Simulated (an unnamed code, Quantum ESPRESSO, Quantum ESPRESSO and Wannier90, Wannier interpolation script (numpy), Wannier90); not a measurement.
# Spin Hall response of HfS

Aim: the intrinsic spin Hall conductivity of HfS and its change with filling.

Calculated with Quantum ESPRESSO and Wannier90; PBE, plane waves, spinors with spin–orbit coupling; Wannier interpolation.

## 1. Starting point

The structure is hexagonal, space group P-6m2 (No. 187). The conventional cell has a = 3.385 Å, b = 3.385 Å, c = 3.429 Å, α = 90.00°, β = 90.00°, γ = 120.00°. Hf has 6 S at 2.60 Å nearest. Nearest to S lie 6 Hf at 2.60 Å. Farther neighbours and most contacts between anions are not listed.

The cell is taken from the Materials Project. The cell comes from a database of computed structures and need not be a phase that has been made.

## 2. The state with spin–orbit coupling

A spin Hall current needs spin–orbit coupling here, so the states are spinors from the start. The run fixes the density and the energy scale for the windows of the Wannier step.

File scf.in:

```
&control
  calculation = 'scf', prefix = 'w', outdir = './tmp', pseudo_dir = './pseudo'
/
&system
  ibrav = 0, nat = 2, ntyp = 2
  ecutwfc = 49
  occupations = 'smearing', smearing = 'fd', degauss = 0.003675
  nbnd = 31
  noncolin = .true., lspinorb = .true.
/
&electrons
  conv_thr = 1e-09, mixing_beta = 0.4, mixing_mode = 'plain', electron_maxstep = 100
/
CELL_PARAMETERS angstrom
 3.38519600 0.00000000 0.00000000
 -1.69259800 2.93166573 0.00000000
 0.00000000 0.00000000 3.42923596
ATOMIC_SPECIES
 Hf 1.0 Hf.upf
 S 1.0 S.upf
ATOMIC_POSITIONS crystal
 Hf 0.00000000 0.00000000 0.00000000
 S 0.66666667 0.33333333 0.50000000
K_POINTS automatic
 7 7 6 0 0 0
```

Launch:

```bash
$ OMP_NUM_THREADS=1 mpirun -n 2 pw.x -nk 2 -in scf.in > scf.out
```

The program printed:

```text
[excerpt: banner, timings and solver notes left out]
Program PWSCF v.7.5 starts
     bravais-lattice index     =            0
     lattice parameter (alat)  =       6.3971  a.u.
     unit-cell volume          =     229.6636 (a.u.)^3
     number of atoms/cell      =            2
     number of atomic types    =            2
     number of electrons       =        18.00
     number of Kohn-Sham states=           31
     kinetic-energy cutoff     =      49.0000  Ry
     charge density cutoff     =     196.0000  Ry
     scf convergence threshold =      1.0E-09
     mixing beta               =       0.4000
     number of iterations used =            8  plain     mixing
     Exchange-correlation= PBE
                           (   1   4   3   4   0   0   0)
     Non magnetic calculation with spin-orbit
     celldm(1)=   6.397093  celldm(2)=   0.000000  celldm(3)=   0.000000
     celldm(4)=   0.000000  celldm(5)=   0.000000  celldm(6)=   0.000000
     crystal axes: (cart. coord. in units of alat)
               a(1) = (   1.000000   0.000000   0.000000 )
               a(2) = (  -0.500000   0.866025   0.000000 )
               a(3) = (   0.000000   0.000000   1.013010 )
     reciprocal axes: (cart. coord. in units 2 pi/alat)
               b(1) = (  1.000000  0.577350 -0.000000 )
               b(2) = (  0.000000  1.154701  0.000000 )
               b(3) = (  0.000000 -0.000000  0.987158 )
     PseudoPot. # 1 for Hf read from file:
     ./pseudo/Hf.upf
     Pseudo is Norm-conserving + core correction, Zval = 12.0
     Generated using ONCVPSP code by D. R. Hamann
     PseudoPot. # 2 for S  read from file:
     ./pseudo/S.upf
     Pseudo is Norm-conserving + core correction, Zval =  6.0
     Generated using ONCVPSP code by D. R. Hamann
     atomic species   valence    mass     pseudopotential
     Hf               12.00     1.00000     Hf( 1.00)
     S                 6.00     1.00000     S ( 1.00)
     12 Sym. Ops. (no inversion) found
   Cartesian axes
     site n.     atom                  positions (alat units)
         1        Hf     tau(   1) = (   0.0000000   0.0000000   0.0000000  )
         2        S      tau(   2) = (   0.5000000   0.2886751   0.5065048  )
     number of k points=    32  Fermi-Dirac smearing, width (Ry)=  0.0037
                       cart. coord. in units 2pi/alat
        k(    1) = (   0.0000000   0.0000000   0.0000000), wk =   0.0034014
        k(    2) = (   0.0000000   0.0000000   0.1645263), wk =   0.0068027
[... cut ...]
    14.1654  14.2662  18.2170  18.4028  18.9488  19.0127  19.5193  19.5646
    19.7354  19.7737  21.5177  21.5616  21.8449  22.0679  22.3561
          k = 0.2857 0.4949 0.0000 (  1337 PWs)   bands (ev):
   -47.2335 -47.2335 -21.6197 -21.6071 -14.0654 -14.0065 -13.9201 -13.9089
     0.6334   0.8336   7.5757   7.6114   9.2152   9.4922  10.1193  10.1528
    15.0967  15.3130  15.3465  15.4334  16.0431  16.1081  17.9964  18.0173
    21.2199  21.4133  22.5087  22.5720  24.1445  24.2344  24.5861
          k = 0.2857 0.4949 0.1645 (  1340 PWs)   bands (ev):
   -47.2316 -47.2316 -21.6270 -21.6152 -14.0529 -14.0182 -13.9502 -13.9414
     0.6492   0.8066   7.9128   8.0261   8.9811   9.1095   9.6730   9.7411
    14.5609  14.6701  16.3567  16.5392  17.3107  17.4562  18.3143  18.3923
    20.4101  20.4850  21.7100  21.8006  23.3367  23.4477  25.2970
          k = 0.2857 0.4949 0.3291 (  1333 PWs)   bands (ev):
   -47.2277 -47.2277 -21.6415 -21.6316 -14.0853 -14.0748 -13.9823 -13.9376
     0.6785   0.7409   8.1444   8.2380   8.6333   8.8677   9.5056   9.5667
    14.4452  14.6372  17.9034  18.0478  18.6368  18.8709  19.2237  19.3131
    19.4262  19.5248  20.5131  20.7540  22.8780  23.2360  23.7885
          k = 0.2857 0.4949-0.4936 (  1334 PWs)   bands (ev):
   -47.2258 -47.2258 -21.6490 -21.6399 -14.1248 -14.1121 -13.9708 -13.9283
     0.6952   0.6993   8.0258   8.0294   8.3389   8.6682  10.0523  10.0614
    14.4200  14.5883  18.2518  18.2932  18.6552  18.9958  19.3083  19.4370
    20.0250  20.2313  21.6123  21.7593  21.9610  22.1204  22.4347
     the Fermi energy is    15.3100 ev
!    total energy              =    -135.36255843 Ry
     estimated scf accuracy    <          9.9E-10 Ry
     smearing contrib. (-TS)   =      -0.00019533 Ry
     internal energy E=F+TS    =    -135.36236311 Ry
     The total energy is F=E-TS. E is the sum of the following terms:
     one-electron contribution =     -15.31531594 Ry
     hartree contribution      =      15.99298647 Ry
     xc contribution           =     -35.17538908 Ry
     ewald contribution        =    -100.86464456 Ry
     convergence has been achieved in   8 iterations
     XML data file, charge density, pseudopotentials, collected wavefunctions
     Called by init_run:
     Called by electrons:
     Called by c_bands:
     Called by *egterg:
     Called by h_psi:
                                        0.00s GPU  (     752 calls)
     General routines
     Parallel routines
=------------------------------------------------------------------------------=
   JOB DONE.
=------------------------------------------------------------------------------=
=------------------------------------------------------------------------------=
   JOB DONE.
=------------------------------------------------------------------------------=
```

Run time: 21 s. Hardware: 2 MPI ranks of Arm Neoverse V2, shared host.

This step gave:

* Fermi energy: 15.31 eV

The run, held to time reversal, converged; its Fermi energy lies at 15.31 eV on this program's zero.

## 3. Reference path

A path that lies mostly off the mesh serves as the test of the interpolation.

File bands.in:

```
&control
  calculation = 'bands', prefix = 'w', outdir = './tmp', pseudo_dir = './pseudo', verbosity = 'low'
/
&system
  ibrav = 0, nat = 2, ntyp = 2
  ecutwfc = 49
  occupations = 'smearing', smearing = 'fd', degauss = 0.003675
  nbnd = 31
  noncolin = .true., lspinorb = .true.
/
&electrons
  conv_thr = 1e-09, mixing_beta = 0.4, mixing_mode = 'plain', electron_maxstep = 100, diago_full_acc = .true.
/
CELL_PARAMETERS angstrom
 3.38519600 0.00000000 0.00000000
 -1.69259800 2.93166573 0.00000000
 0.00000000 0.00000000 3.42923596
ATOMIC_SPECIES
 Hf 1.0 Hf.upf
 S 1.0 S.upf
ATOMIC_POSITIONS crystal
 Hf 0.00000000 0.00000000 0.00000000
 S 0.66666667 0.33333333 0.50000000
K_POINTS crystal_b
6
 0.00000000 0.00000000 0.00000000 10
 0.50000000 -0.00000000 0.00000000 10
 0.33333333 0.33333333 0.00000000 10
 0.00000000 0.00000000 0.00000000 10
 0.00000000 0.00000000 0.50000000 10
 0.50000000 -0.00000000 0.50000000 10
```

Launch:

```bash
$ OMP_NUM_THREADS=1 mpirun -n 2 pw.x -nk 2 -in bands.in > bands.out
```

The program printed:

```text
[excerpt: banner, timings and solver notes left out]
[banner, memory and clock lines left out]
     bravais-lattice index     =            0
     lattice parameter (alat)  =       6.3971  a.u.
     unit-cell volume          =     229.6636 (a.u.)^3
     number of atoms/cell      =            2
     number of atomic types    =            2
     number of electrons       =        18.00
     number of Kohn-Sham states=           31
     kinetic-energy cutoff     =      49.0000  Ry
     charge density cutoff     =     196.0000  Ry
     Exchange-correlation= PBE
[...]
13.9738  13.9738  17.7685  17.7685  19.0001  19.0001  19.1443  19.1443
    20.5929  20.5929  21.2382  21.2382  22.0990  22.0990  23.0501
          k = 0.5000 0.2887 0.4936 (  1348 PWs)   bands (ev):
   -47.2272 -47.2272 -21.6394 -21.6394 -14.1560 -14.1560 -13.8849 -13.8849
     0.6400   0.6400   8.2079   8.2079   8.5913   8.5913   9.9923   9.9923
    14.0295  14.0295  17.8150  17.8150  19.0926  19.0926  19.2751  19.2751
    20.4642  20.4642  21.3433  21.3433  22.0113  22.0113  22.7722
     XML data file, pseudopotentials, collected wavefunctions
                                        0.00s GPU  (    2142 calls)
                                        0.00s GPU  (    2142 calls)
```

It took 39 s on 2 MPI ranks.

## 4. States on the Wannier mesh

This interface needs every point of a uniform mesh, without symmetry, and many empty states for the outer window.

File nscf.in:

```
&control
  calculation = 'nscf', prefix = 'w', outdir = './tmp', pseudo_dir = './pseudo', verbosity = 'low'
/
&system
  ibrav = 0, nat = 2, ntyp = 2
  ecutwfc = 49
  occupations = 'smearing', smearing = 'fd', degauss = 0.003675
  nbnd = 40
  noncolin = .true., lspinorb = .true.
  nosym = .true., noinv = .true.
/
&electrons
  conv_thr = 1e-09, mixing_beta = 0.4, mixing_mode = 'plain', electron_maxstep = 100, diago_full_acc = .true.
/
CELL_PARAMETERS angstrom
 3.38519600 0.00000000 0.00000000
 -1.69259800 2.93166573 0.00000000
 0.00000000 0.00000000 3.42923596
ATOMIC_SPECIES
 Hf 1.0 Hf.upf
 S 1.0 S.upf
ATOMIC_POSITIONS crystal
 Hf 0.00000000 0.00000000 0.00000000
 S 0.66666667 0.33333333 0.50000000
K_POINTS crystal
100
 0.0000000000 0.0000000000 0.0000000000 0.01000000
 0.0000000000 0.0000000000 0.2500000000 0.01000000
 0.0000000000 0.0000000000 0.5000000000 0.01000000
 ... (the rest of the uniform mesh)
```

Launch:

```bash
$ OMP_NUM_THREADS=1 mpirun -n 2 pw.x -nk 2 -in nscf.in > nscf.out
```

The program printed:

```text
[excerpt: banner, timings and solver notes left out]
[banner, memory and clock lines left out]
     bravais-lattice index     =            0
     lattice parameter (alat)  =       6.3971  a.u.
     unit-cell volume          =     229.6636 (a.u.)^3
     number of atoms/cell      =            2
     number of atomic types    =            2
     number of electrons       =        18.00
     number of Kohn-Sham states=           40
     kinetic-energy cutoff     =      49.0000  Ry
     charge density cutoff     =     196.0000  Ry
[...]
Dense  grid:    10703 G-vectors     FFT dimensions: (  30,  30,  30)
     The potential is recalculated from file :
     ./tmp/w.save/charge-density
     Starting wfcs are   28 randomized atomic wfcs +   12 random wfcs
     Band Structure Calculation
     End of band structure calculation
     Number of k-points >= 100: set verbosity='high' to print the bands.
     the Fermi energy is    15.1782 ev
     (compare with:    15.3100 eV, computed in scf)
     XML data file, pseudopotentials, collected wavefunctions
                                        0.00s GPU  (    2476 calls)
                                        0.00s GPU  (    2476 calls)
```

Wall time 85 s (2 MPI ranks).

## 5. Overlaps, projections and spin matrices

Overlaps between neighbouring points give spreads and the position operator; the spin matrices serve the spin current.

File pw2wan.in:

```
&inputpp
  outdir = './tmp', prefix = 'w', seedname = 'w'
  write_mmn = .true., write_amn = .true., write_spn = .true., spn_formatted = .true.
/
```

Launch:

```bash
$ OMP_NUM_THREADS=1 mpirun -n 2 pw2wannier90.x -in pw2wan.in > pw2wannier90.out
```

The program printed:

```text
[excerpt: banner, timings and solver notes left out]
[banner, memory and clock lines left out]
     Reading nscf_save data
     ./tmp/w.save/
     IMPORTANT: XC functional enforced from input :
     Exchange-correlation= PBE
                           (   1   4   3   4   0   0   0)
     Any further DFT definition will be discarded
     Please, verify this is what you really want
     Reading collected, re-writing distributed wavefunctions
      Spin CASE ( non-collinear )
  Wannier mode is: standalone
  -----------------
  *** Reading nnkp
  -----------------
[...]
0.000000    0.000000    0.000000  2  1  1    1.000000
[... cut ...]
  *** Compute  A projections
  Number of local k points =      100
  AMN calculated
  ---------------
  *** Compute  M
  ---------------
  Number of local k points =      100
  MMN calculated
  ------------------
  *** Compute  Spin
  ------------------
  Number of local k points =      100
  SPIN calculated
  *** Orbital terms are not computed
  *** SHC terms are not computed
  ----------------
  *** Write bands
  ----------------
  *** Plot info is not printed
  *** Parity info is not printed
  ------------
  *** Stop pp
  ------------
     Internal routines:
     Internal routines:
```

It took 17 s on 2 MPI ranks; 34 s of CPU time.

## 6. Wannier90

The subspace is chosen for smoothness across the zone with the frozen states kept; with no localisation steps the functions are the projections of the trial orbitals on that subspace.

File w.win:

```
num_wann = 20
num_bands = 32
exclude_bands = 1-8
dis_win_max = 28.85
dis_froz_max = 18.12
dis_num_iter = 100
dis_conv_tol = 1e-7
dis_mix_ratio = 0.8
num_iter = 0
conv_tol = 1e-6
conv_window = 4
num_print_cycles = 50
guiding_centres = true
spinors = true
spn_formatted = true
write_u_matrices = true
begin projections
f=0.000000,0.000000,0.000000:s;d
f=0.666667,0.333333,0.500000:s;p
end projections
begin unit_cell_cart
ang
 3.38519600 0.00000000 0.00000000
 -1.69259800 2.93166573 0.00000000
 0.00000000 0.00000000 3.42923596
end unit_cell_cart
begin atoms_frac
Hf 0.00000000 0.00000000 0.00000000
S 0.66666667 0.33333333 0.50000000
end atoms_frac
mp_grid = 5 5 4
begin kpoints
 0.0000000000 0.0000000000 0.0000000000
 0.0000000000 0.0000000000 0.2500000000
 0.0000000000 0.0000000000 0.5000000000
 ... (the rest of the uniform mesh)
end kpoints
```

Launch:

```bash
$ OMP_NUM_THREADS=1 mpirun -n 2 wannier90.x w > wannier90.out
```

The program printed:

```text
[excerpt: banners, tables of k-points and intermediate centres left out]
                                    SYSTEM
                                    ------
                              Lattice Vectors (Ang)
                    a_1     3.385196   0.000000   0.000000
                    a_2    -1.692598   2.931666   0.000000
                    a_3     0.000000   0.000000   3.429236
                   Unit Cell Volume:      34.03264  (Ang^3)
                        Reciprocal-Space Vectors (Ang^-1)
                    b_1     1.856077   1.071607  -0.000000
                    b_2     0.000000   2.143213   0.000000
                    b_3     0.000000  -0.000000   1.832241
 *----------------------------------------------------------------------------*
 |   Site       Fractional Coordinate          Cartesian Coordinate (Ang)     |
 +----------------------------------------------------------------------------+
 | hf   1   0.00000   0.00000   0.00000   |    0.00000   0.00000   0.00000    |
 | s    1   0.66667   0.33333   0.50000   |    1.69260   0.97722   1.71462    |
 *----------------------------------------------------------------------------*
                                ------------
                                K-POINT GRID
[... cut ...]
  WF centre and spread    2  ( -0.083860,  0.048399, -0.000025 )    17.55492761
  WF centre and spread    3  ( -0.000176,  0.000102, -0.000031 )     2.00012209
  WF centre and spread    4  ( -0.000177,  0.000101,  0.000031 )     2.00012185
  WF centre and spread    5  ( -0.000072, -0.092372, -0.000002 )     2.12666767
  WF centre and spread    6  ( -0.000067, -0.092371,  0.000002 )     2.12669634
  WF centre and spread    7  ( -0.000038,  0.093585, -0.000002 )     2.12630151
  WF centre and spread    8  ( -0.000037,  0.093594,  0.000002 )     2.12627235
  WF centre and spread    9  (  0.000140, -0.085616,  0.000005 )     2.19094667
  WF centre and spread   10  (  0.000122, -0.085552, -0.000005 )     2.19099113
  WF centre and spread   11  (  0.000024,  0.087692,  0.000003 )     2.19027119
  WF centre and spread   12  (  0.000062,  0.087663, -0.000003 )     2.19023602
  WF centre and spread   13  (  1.692561,  0.977246,  1.714618 )     1.12713918
  WF centre and spread   14  (  1.692558,  0.977242,  1.714618 )     1.12713969
  WF centre and spread   15  (  1.692335,  0.977324,  1.714624 )     1.47339873
  WF centre and spread   16  (  1.692377,  0.977398,  1.714612 )     1.47339879
  WF centre and spread   17  (  1.692736,  0.920829,  1.714613 )     1.74229267
  WF centre and spread   18  (  1.692737,  0.920821,  1.714623 )     1.74235154
  WF centre and spread   19  (  1.692682,  1.034637,  1.714615 )     1.74614998
  WF centre and spread   20  (  1.692681,  1.034645,  1.714621 )     1.74607832
  Sum of centres and spreads ( 13.372748,  7.923793, 13.716944 )    68.55628828
         Spreads (Ang^2)       Omega I      =    29.082216709
        ================       Omega D      =    28.096310811
                               Omega OD     =    11.377760750
    Final Spread (Ang^2)       Omega Total  =    68.556288270
 Writing checkpoint file w.chk... done
 *---------------------------------------------------------------------------*
 |                               PLOTTING                                    |
 *---------------------------------------------------------------------------*
 *===========================================================================*
 *===========================================================================*
 All done: wannier90 exiting
```

Hardware: 2 MPI ranks.

Wannier90's subspace iteration was stopped at its cap, which is common practice; the check of the interpolation is the first test of the model.

This step gave:

```
gauge-invariant spread : 29.08 Å²
diagonal spread        : 28.10 Å²
off-diagonal spread    : 11.38 Å²
total spread           : 68.56 Å²
```

(Part 1 of 2 ends here.)

[Logs and program files are shortened in this print: banners, set-up blocks, solver, clock and traceback lines can be left out without a mark of their own.]

[Logs are printed without paths, hosts, clocks, repeated set-up lines and the standing remarks that a program may print on its own settings, such as how far it seeks lower states.]

[Hosts, paths, dates, database ids (printed as entryN), source tags and the programs' standing remarks are cut or masked in the printed files.]

[Where a cell is said to come from a database of computed structures, the database is the Materials Project.]

[Lattice constants of own cells that a recipe calls measured were typed without a cited source.]
